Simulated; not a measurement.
**CaHBr (layers cut from the bulk crystal): band edges against the vacuum level**

Wanted: ionisation potential and electron affinity of CaHBr (layers cut from the bulk crystal) from density functionals and G0W0.

Program: an electronic-structure code. Level of theory: density functionals and G0W0, plane waves, PAW, Coulomb interaction cut off across the vacuum. Results are calculated unless marked as measured.

## (1) Set-up

The cell holds 6 atoms: 2 Br, 2 Ca and 2 H. Cell: a = 3.730 Å, b = 3.730 Å, c = 33.700 Å, α = 90.0°, β = 90.0°, γ = 90.0°. It derives from CaHBr. Vacuum lies along c.

The structure was relaxed with PBEsol-D3(BJ). In the band run's own cell and settings the largest force is 0.06 eV/Å. The runs that relaxed it are not among those shown. The default PAW set here is soft_2. Its files were made with PBE. The Coulomb interaction is cut off across the vacuum.

## (2) PBEsol, 6×6×1 mesh

Levels along a band path, at the cheap level, show where the edges lie and whether the meshes to come will hold them.

This step: DFT, PBEsol, plane waves, PAW.

Contents of input.yaml:

```yaml
crystal:
  lattice:
    - [3.7301671325, 0.0, 0.0]
    - [0.0, 3.7301671325, 0.0]
    - [0.0, 0.0, 33.7]
  atoms:
    - { symbol: Br, position: [0.0, 0.5, 0.4221900662] }
    - { symbol: Ca, position: [0.5, 0.0, 0.4620996269] }
    - { symbol: H, position: [0.5, 0.5, 0.5] }
    - { symbol: H, position: [0.0, 0.0, 0.5] }
    - { symbol: Ca, position: [0.0, 0.5, 0.5379003731] }
    - { symbol: Br, position: [0.5, 0.0, 0.5778099338] }
  periodic: [true, true, false]
kpoints:
  mp_grid: { grid: [6, 6, 1] }
  band_path:
    path: [[0, 0, 0], [0.5, 0, 0], [0.5, 0.5, 0], [0, 0.5, 0], [0, 0, 0]]
    npoints: 10
hamiltonian:
  xc: pbesol
scf:
  occupations: { method: fermi_dirac, width: 0.02 }
  n_extra_bands: 6
output:
  eigenvalues: true
  forces: true
  stress: true
  write_density: true
  write_potential: true
  elf: true
  volumetric_format: npy
```

The run is started by

```
> dft run input.yaml --threads 8 --pin off --max-ram 17510MiB --backend cpu --events-out ev --progress --plain --runs-dir out
```

Numbers of over 12 decimals in the logs are rounded to 6 here.

The log of the run:

```text
scf.n_extra_bands = 6 over 18 filled bands (N_el = 36.0): the run solves 24 bands
Engine: dft, aarch64-unknown-linux-gnu
Pseudopotentials: kind: paw
Pseudopotential: Br, paw, valence charge 7, recommended cutoff 420 eV (normal), Br.paw
Pseudopotential: Ca, paw, valence charge 10, recommended cutoff 420 eV (normal), Ca.paw
Pseudopotential: H, paw, valence charge 1, recommended cutoff 420 eV (normal), H.paw
Functional definition: PBEsol
  exchange = pbesol_x
  correlation = pbesol_c
Crystal: 6 atoms, lattice volume = 468.907 Å³
Basis set: ecut = 420 eV, 9161 PW (Γ), exchange–correlation on 50×50×480 points (8 copies of the dense FFT grid, shifted against one another)
Bands: 24, of which v1, the nominal top of the filled ones, is band 18 counted from 1 (17 counted from 0)
Symmetry: 16 space group operations
Space group: P4/nmm (ITA 129), of the structure as read, at distance tolerance 7.8e-5 Å
k-points: 10 of 36
Non-local potential: Br, projectors of the file, l = 0: 2, l = 1: 2, l = 2: 2
Non-local potential: Ca, projectors of the file, l = 0: 3, l = 1: 2, l = 2: 2
Non-local potential: H, projectors of the file, l = 0: 2, l = 1: 1
PAW form: soft (Blöchl's): semilocal exchange-correlation on the pseudo side does not see the compensation charge
PAW frozen core: Br, regenerated for the run's functional, and the local potential with it (the file was generated under x = pbe(κ = 0.804, μ = 0.219515), c = pbe(β = 0.066725))
PAW frozen core: Ca, regenerated for the run's functional, and the local potential with it (the file was generated under x = pbe(κ = 0.804, μ = 0.219515), c = pbe(β = 0.066725))
PAW one-centre angular grid: Br, 110 points (default); XC on 64 Gauss nodes
PAW one-centre angular grid: Ca, 110 points (default); XC on 64 Gauss nodes
PAW one-centre angular grid: H, 110 points (default); XC on 64 Gauss nodes
Initial density: superposition of atomic densities (neutral atoms: chi_scale 0, normalization atom), corrected by the library's trained network
Initial wavefunctions: pseudopotential atomic-orbital guess
Functional: x = pbesol(κ = 0.804, μ = 0.123457), c = pbesol(β = 0.046)
SCF iter   1: F=—  HF=-9099.881210 eV  |F-HF|=—  |Δ(HF+E_count)|=         —  Δρ=2.55e-3  dr2=2.62e-2  ethr=1.77e-3  ⟨swp⟩=23.9  Hψ=2861  notcnv=0
preconditioner: auto → Resta (q_TF=auto, 1.779 Å⁻¹)  ε∞=1.6  [insulator: Δε(μ)=3.979 eV  Ē_g=9.515 eV  σ=0.020 eV  W_gap=1.00  n_scr=46 (ndim 8)  ℏωp=7.7 eV  f_vac=0.733  D(μ)=0.00/eV (n_scr^D=0)  ε∞_Penn≈1.6  vacuum switching on, ρ_ref=6.6e-3 e/Å³]
SCF iter   2: F=—  HF=-9099.876762 eV  |F-HF|=—  |Δ(HF+E_count)|=   4.45e-3  Δρ=1.01e-3  dr2=3.53e-3  ethr=7.28e-5  ⟨swp⟩=3.3  Hψ=561  notcnv=0  defer=17
SCF iter   3: F=—  HF=-9099.876166 eV  |F-HF|=—  |Δ(HF+E_count)|=   5.96e-4  Δρ=1.83e-4  dr2=1.94e-4  ethr=9.81e-6  ⟨swp⟩=3.0  Hψ=475  notcnv=0  defer=17
SCF iter   4: F=—  HF=-9099.876181 eV  |F-HF|=—  |Δ(HF+E_count)|=   1.47e-5  Δρ=7.23e-5  dr2=1.54e-5  ethr=5.38e-7  ⟨swp⟩=3.0  Hψ=449  notcnv=0  defer=17
SCF iter   5: F=—  HF=-9099.875863 eV  |F-HF|=—  |Δ(HF+E_count)|=   3.18e-4  Δρ=2.31e-5  dr2=3.90e-6  ethr=4.29e-8  ⟨swp⟩=2.9  Hψ=428  notcnv=0  defer=17
SCF iter   6: F=—  HF=-9099.875864 eV  |F-HF|=—  |Δ(HF+E_count)|=   1.02e-6  Δρ=7.62e-6  dr2=3.89e-7  ethr=1.08e-8  ⟨swp⟩=2.9  Hψ=370  notcnv=0  defer=17
SCF iter   7: F=-9099.875864 eV  HF=-9099.875864 eV  |F-HF|=8.99e-10  |Δ(HF+E_count)|=   2.02e-7  Δρ=2.06e-6  dr2=2.87e-8  ethr=2.78e-10  ⟨swp⟩=23.4  Hψ=2537  notcnv=0
SCF 1 converged in 7 iterations: F = -9099.875864 eV  dr2 = 2.87e-8
[...]
NSCF: frozen V_eff on 41 k-points
SCF converged after 7 iterations
Free energy (F): -9099.875864 eV
Harris-Foulkes:  -9099.875864 eV  (|F-HF|=8.99e-10)
Internal energy: -9099.875864 eV  (E = F + TS)
E sigma→0 (E₀):  -9099.875864 eV
Fermi energy:    -4.726818 eV
--- Per-component energies (eV) ---
  E_band       = -708.350573
  E_kinetic    = 853.636552
  E_local      = -53806.929901  (includes V_loc(G=0)·N_el)
  E_nonlocal   = 273.144333
  E_hartree    = 26350.579968
  E_xc         = -815.355849
  E_vxc        = -575.212922  (∫ρ·V_xc dr)
  E_paw        = -6080.174028  (= ΣΔE_a)
  E_vpaw       = -154.130009  (= ΣTr[D̂ρ^β])
  E_aug_tail   = -0.002378  (compensation charges beyond the density's cutoff)
  E_ewald      = 24124.803308
  E_core_change = 0.422129  (= ΣΔE_core)
  E_smearing   = -0.000000  (= −TS)
  E_closure    = -0.000000  (closes the sum)
  Σ components = -9099.875864   (vs F -9099.875864, Δ=0.00e0)
--- Forces (eV/Å), atoms counted from 1 ---
  atom   1  Br     0.00000000     0.00000000    -0.05775279
  atom   2  Ca     0.00000000     0.00000000    -0.04367467
  atom   3  H     -0.00000000     0.00000000     0.00000000
  atom   4  H     -0.00000000     0.00000000    -0.00000000
  atom   5  Ca     0.00000000     0.00000000     0.04367467
  atom   6  Br     0.00000000     0.00000000     0.05775279
  max |Σ_I F_I| component: 6.94e-18 eV/Å
--- 2D stress c σ (N/m, compression-positive) ---
        1.114489       0.000000       0.000000
        0.000000       1.114489       0.000000
        0.000000       0.000000       0.000000
  P = ½ c Tr σ = 1.1145 N/m
--- Band table (eV; the first three rows and the last of 10) ---
  k-point 0: bands = [... 14 lower, -7.5240, -7.5240, -7.2860, -6.7729, -2.6968, -1.9632 (-1.9632°), -1.3209, -1.1286, ... 2 higher]
  k-point 1: bands = [... 14 lower, -7.5329, -7.5126, -7.1386, -6.7969, -2.2914, -1.9240, -1.5807 (-1.5807°), -1.3134 (-1.3134°), ... 2 higher]
  k-point 2: bands = [... 14 lower, -7.5195, -7.4997, -7.1385, -7.1340, -2.1457, -1.9410, -1.3956, -0.9668, ... 2 higher]
  k-point 9: bands = [... 14 lower, -8.1682, -8.1682, -7.6912, -7.6912, -2.1713, -2.1713, -0.4715, -0.4715, ... 2 higher]
  ° read free of the cell's end (the report's vacuum.weakly_bound_levels)
```

The job ended after 2.8 s (8 threads of Arm Neoverse V2, shared host; peak memory 0.99 GiB).

This step gave:

- filled bands: 18
- gap: 4.062 eV
- valence top at: k = (0.100, 0.000, 0.000)
- conduction bottom at: Γ
- least direct gap: 4.076 eV
- cell height: 33.70 Å
- thickness between outer atoms: 5.244 Å
- ionisation potential (top face): 6.759 eV
- electron affinity (top face): 2.697 eV

The gap is indirect, with the least direct gap 0.014 eV higher.

The planar mean of the electrostatic potential energy oscillates, so the rows of the table below give means over windows of 1.4 Å about each position, cut where the curve ends. Its maxima inside the range that stand out by 2 % of the span (Å: eV): -1.8: -10.7, -0.4: -5.42, 0.4: -5.42, 1.8: -10.7. Its minima: -2.5: -14.2, -1.3: -12.7, 0.0: -6.64, 1.3: -12.7, 2.5: -14.2.

The planar mean of the electrostatic potential energy by height above the sheet's middle; means over each step:

| height above the sheet's middle (Å) | planar mean of the electrostatic potential energy (eV) |
| --- | --- |
| -7.45 | -3.4e-5 |
| -6.05 | -0.00183 |
| -4.65 | -0.146 |
| -3.25 | -6.86 |
| -1.85 | -12.3 |
| -0.45 | -7.44 |
| 0.95 | -9.63 |
| 2.35 | -12.4 |
| 3.75 | -2.47 |
| 5.15 | -0.0303 |
| 6.55 | -4.0e-4 |

## (3) r2SCAN, 6×6×1 mesh

r2SCAN sits between gradient functionals and hybrids in what it does to gaps, at little more than semilocal cost.

This step: DFT, r2SCAN, plane waves, PAW.

input.yaml: that of step 2 with these lines changed.

```diff
@@ -16,8 +16,13 @@
   band_path:
-    path: [[0, 0, 0], [0.5, 0, 0], [0.5, 0.5, 0], [0, 0.5, 0], [0, 0, 0]]
-    npoints: 10
+    path:
+      - [0.0, 0.0, 0.0]
+      - [0.5, 0.0, 0.0]
+      - [0.5, 0.5, 0.0]
+      - [0.0, 0.5, 0.0]
+      - [0.1, 0.0, 0.0]
+    npoints: 1
 hamiltonian:
-  xc: pbesol
+  xc: r2scan
 scf:
-  occupations: { method: fermi_dirac, width: 0.02 }
+  occupations: { method: fixed }
   n_extra_bands: 6
```

The log of the run:

```text
[...]
Crystal: 6 atoms, lattice volume = 468.907 Å³
Basis set: ecut = 500 eV, 11947 PW (Γ), exchange–correlation on 120×120×1000 points (64 copies of the dense FFT grid, shifted against one another)
Bands: 24, of which v1, the nominal top of the filled ones, is band 18 counted from 1 (17 counted from 0)
Symmetry: 16 space group operations
[...]
k-points: 10 of 36
[...]
SCF iter   1: F=—  HF=-9269.906100 eV  |F-HF|=—  |Δ(HF+E_count)|=         —  Δρ=2.33e-3  dr2=3.70e-2  dr2_τ=1.79e-2  ethr=1.77e-3  ⟨swp⟩=9.5  Hψ=1611  notcnv=0  defer=42
[...]
SCF iter   6: F=-9270.017960 eV  HF=-9270.017960 eV  |F-HF|=9.30e-8  |Δ(HF+E_count)|=   4.81e-6  Δρ=3.18e-6  dr2=5.47e-8  dr2_τ=8.02e-9  ethr=2.78e-10  ⟨swp⟩=38.3  Hψ=4263  notcnv=0
SCF 1 converged in 6 iterations: F = -9270.017960 eV  dr2 = 5.47e-8
[...]
NSCF: frozen V_eff on 5 k-points
[...]
atom   4  H     -0.00000000     0.00000000     0.00000000
  atom   5  Ca     0.00000000     0.00000000     0.05588778
  atom   6  Br     0.00000000     0.00000000     0.22635014
  max |Σ_I F_I| component: 4.93e-31 eV/Å
--- 2D stress c σ (N/m, compression-positive) ---
        2.609650       0.000000       0.000000
        0.000000       2.609650       0.000000
        0.000000       0.000000       0.000000
  P = ½ c Tr σ = 2.6096 N/m
--- Band table (eV; the first three rows and the last of 10) ---
  k-point 0: bands = [... 14 lower, -7.8838, -7.8838, -7.6468, -7.1291, -2.3909, -1.5404 (-1.5404°), -0.9033, -0.8021, ... 2 higher]
  k-point 1: bands = [... 14 lower, -7.8898, -7.8713, -7.5084, -7.1764, -1.9828, -1.6399 (-1.6399°), -1.1406 (-1.1406°), -1.0341 (-1.0341°), ... 2 higher]
  k-point 2: bands = [... 14 lower, -7.8721, -7.8545, -7.5223, -7.5150, -1.8649, -1.6352, -1.1174, -0.5500 (-0.5500°), ... 2 higher]
  k-point 9: bands = [... 14 lower, -8.4898, -8.4898, -8.1104, -8.1104, -1.8391, -1.8391, -0.1356, -0.1356, ... 2 higher]
  ° read free of the cell's end (the report's vacuum.weakly_bound_levels)
[key lines of the parts left out:]
SCF converged after 6 iterations
Free energy (F): -9270.017960 eV
Fermi energy:    -7.129129 eV
```

Elapsed: 4.3 s, on 8 threads; peak memory 1.8 GiB.

This step gave:

```
gap                             : 4.736 eV
valence top at                  : k = (0.100, 0.000, 0.000)
conduction bottom at            : Γ
least direct gap                : 4.738 eV
cell height                     : 33.70 Å
thickness between outer atoms   : 5.244 Å
ionisation potential (top face) : 7.127 eV
electron affinity (top face)    : 2.391 eV
```

The gap stands +0.67 eV against PBEsol.

## (4) HSE06, 4×4×1 mesh

HSE06 mixes in a quarter of exact exchange at short range. Exchange couples all pairs of k points, which makes a full band path dear, so levels are read on the mesh and at chosen points.

This step: DFT, HSE06, plane waves, PAW.

input.yaml: that of step 3 with these lines changed.

```diff
@@ -14,3 +14,3 @@
 kpoints:
-  mp_grid: { grid: [6, 6, 1] }
+  mp_grid: { grid: [4, 4, 1] }
   band_path:
@@ -24,3 +24,3 @@
 hamiltonian:
-  xc: r2scan
+  xc: hse06
 scf:
@@ -28,9 +28,4 @@
   n_extra_bands: 6
+  convergence: { dr2_threshold: 1.0e-10 }
 output:
   eigenvalues: true
-  forces: true
-  stress: true
-  write_density: true
-  write_potential: true
-  elf: true
-  volumetric_format: npy
```

The log of the run:

```text
[...]
davidson cushion auto → on  (no smearing: the cushion is to keep the highest requested band from converging to the state above it; pin scf.eigensolver.cushion to override)
Crystal: 6 atoms, lattice volume = 468.907 Å³
Basis set: ecut = 420 eV, 9161 PW (Γ)
Bands: 24, of which v1, the nominal top of the filled ones, is band 18 counted from 1 (17 counted from 0)
Symmetry: 16 space group operations
[...]
k-points: 6 of 16
[...]
k-point 0: bands = [... 14 lower, -8.3497, -8.3497, -8.1206, -7.5267, -2.0790, -1.4898, -0.7756, -0.6964, ... 2 higher]
  k-point 1: bands = [... 14 lower, -8.3411, -8.3220, -7.9622, -7.7615, -1.4336, -1.4187, -0.6761, -0.6464, ... 2 higher]
  k-point 2: bands = [... 14 lower, -8.3108, -8.3108, -8.1186, -8.1186, -1.4224, -1.4224, -0.1725, -0.1725, ... 2 higher]
  k-point 5: bands = [... 14 lower, -9.0026, -9.0026, -8.6589, -8.6589, -1.6290, -1.6290, 0.1095, 0.1095, ... 2 higher]
  the weakly bound empty levels are not read free of the cell's end (exact_exchange)
[key lines of the parts left out:]
Free energy (F): -9245.612407 eV
Fermi energy:    -7.526708 eV
```

The job ended after 35 s (8 threads; peak memory 5.3 GiB).

Numbers from this step:

| Item | Value |
| --- | --- |
| gap | 5.448 eV |
| valence top at | Γ |
| conduction bottom at | Γ |
| least direct gap | 5.448 eV |
| ionisation potential (top face) | 7.527 eV |
| electron affinity (top face) | 2.079 eV |

The gap stands +1.39 eV against PBEsol.

## (5) PBE0, 4×4×1 mesh

PBE0 keeps its quarter of exact exchange at all distances, which suits crystals with ε∞ near 4 best.

This step: DFT, PBE0, plane waves, PAW.

input.yaml: that of step 4 with these lines changed.

```diff
@@ -24,3 +24,3 @@
 hamiltonian:
-  xc: hse06
+  xc: pbe0
 scf:
@@ -28,3 +28,2 @@
   n_extra_bands: 6
-  convergence: { dr2_threshold: 1.0e-10 }
 output:
```

The log of the run:

```text
[...]
Crystal: 6 atoms, lattice volume = 468.907 Å³
Basis set: ecut = 420 eV, 9161 PW (Γ)
Bands: 24, of which v1, the nominal top of the filled ones, is band 18 counted from 1 (17 counted from 0)
Symmetry: 16 space group operations
[...]
k-points: 6 of 16
[...]
SCF iter   1: F=—  HF=-9239.777787 eV  |F-HF|=—  |Δ(HF+E_count)|=         —  Δρ=9.16e-4  dr2=4.92e-3  ethr=1.77e-3  ⟨swp⟩=14.0  Hψ=930  notcnv=0
[...]
k-point 0: bands = [... 14 lower, -8.7360, -8.7360, -8.5115, -7.9135, -1.7211, -1.1596, -0.4726, -0.3293, ... 2 higher]
  k-point 1: bands = [... 14 lower, -8.7267, -8.7071, -8.3495, -8.1521, -1.0684, -1.0579, -0.3297, -0.2729, ... 2 higher]
  k-point 2: bands = [... 14 lower, -8.6957, -8.6957, -8.5098, -8.5098, -1.0571, -1.0571, 0.2049, 0.2049, ... 2 higher]
  k-point 5: bands = [... 14 lower, -9.4013, -9.4013, -9.0651, -9.0651, -1.2698, -1.2698, 0.4767, 0.4767, ... 2 higher]
  the weakly bound empty levels are not read free of the cell's end (exact_exchange)
[key lines of the parts left out:]
Free energy (F): -9245.945771 eV
Fermi energy:    -7.913473 eV
```

Elapsed: 36 s, on 8 threads; peak memory 5.3 GiB.

Numbers from this step:

```yaml
gap: 6.192 eV
valence_top_at: Γ
conduction_bottom_at: Γ
least_direct_gap: 6.192 eV
ionisation_potential_top_face: 7.913 eV
electron_affinity_top_face: 1.721 eV
```

The gap stands +2.13 eV against PBEsol.

## (6) G0W0@PBEsol, 109 bands, 4×4×1 mesh

Now the one-shot GW correction: screening in the RPA, then the self-energy of the levels asked for.

This step: G0W0 on PBEsol, plane waves, PAW.

input.yaml: that of step 5 with these lines changed.

```diff
@@ -15,16 +15,11 @@
   mp_grid: { grid: [4, 4, 1] }
-  band_path:
-    path:
-      - [0.0, 0.0, 0.0]
-      - [0.5, 0.0, 0.0]
-      - [0.5, 0.5, 0.0]
-      - [0.0, 0.5, 0.0]
-      - [0.1, 0.0, 0.0]
-    npoints: 1
 hamiltonian:
-  xc: pbe0
+  xc: pbesol
 scf:
   occupations: { method: fixed }
-  n_extra_bands: 6
-output:
-  eigenvalues: true
+gw:
+  n_empty_bands: 91
+  ecut_chi: 19.5
+  qp_bands: [v2, c2]
+  qp_kpoints: band_edges
+  screening: { model: contour_deformation }
```

The log of the run:

```text
[...]
Crystal: 6 atoms, lattice volume = 468.907 Å³
Basis set: ecut = 420 eV, 9161 PW (Γ)
Bands: 24, of which v1, the nominal top of the filled ones, is band 18 counted from 1 (17 counted from 0)
Symmetry: 16 space group operations
[...]
k-points: 6 of 16
[...]
1    20     -2.0543    -6.6706    -3.5943   -12.5015  0.8224     0.2639     0.1823  root
[...]
5    17     -7.6905   -15.7028     2.7623   -11.9155  0.8049    -8.7314    -8.7155  root
     5    18     -7.6905   -15.7028     2.7623   -11.9155  0.8049    -8.7314    -8.7155  root
     5    19     -2.1699    -6.4855    -3.3554   -11.6857  0.8257    -0.2753    -0.3252  root
     5    20     -2.1699    -6.4855    -3.3554   -11.6857  0.8257    -0.2753    -0.3252  root
[key lines of the parts left out:]
SCF converged after 6 iterations
Free energy (F): -9099.864812 eV
Fermi energy:    -6.772124 eV
```

It took 6.4 s on 8 threads; peak memory 1.1 GiB.

This step gave:

| Quantity | Value |
| --- | --- |
| bands summed | 109 |
| plane waves in the screening matrix | 93 |
| G0W0 gap on the mesh | 7.056 eV |
| k of the valence top | 0, 0, 0 |
| k of the conduction bottom | 0, 0, 0 |
| starting gap on the mesh | 4.077 eV |
| least direct G0W0 gap on the computed points | 7.056 eV |

The gap on the mesh goes from 4.08 eV to 7.06 eV, a correction of +2.98 eV. Between the two edge states, bare exchange in place of the xc potential would open the gap by 8.52 eV, and correlation takes back 5.54 eV.

[end of part 1 of 2]

[Paths, hosts, dates, memory and timing lines, banners, echoed tables and standing remarks are left out of the program output.]

[Logs are printed without paths, hosts, clocks, repeated set-up lines and the standing remarks that a program may print on its own settings, such as how far it seeks lower states.]

[Runs of the session that timed out or met a known fault of the program may be left out.]

[Cells called generated may have been cut or substituted from an entry of the Crystallography Open Database or the Materials Project.]

[Hosts, paths, dates, database ids (printed as entryN), source tags and the programs' standing remarks are cut or masked in the printed files.]
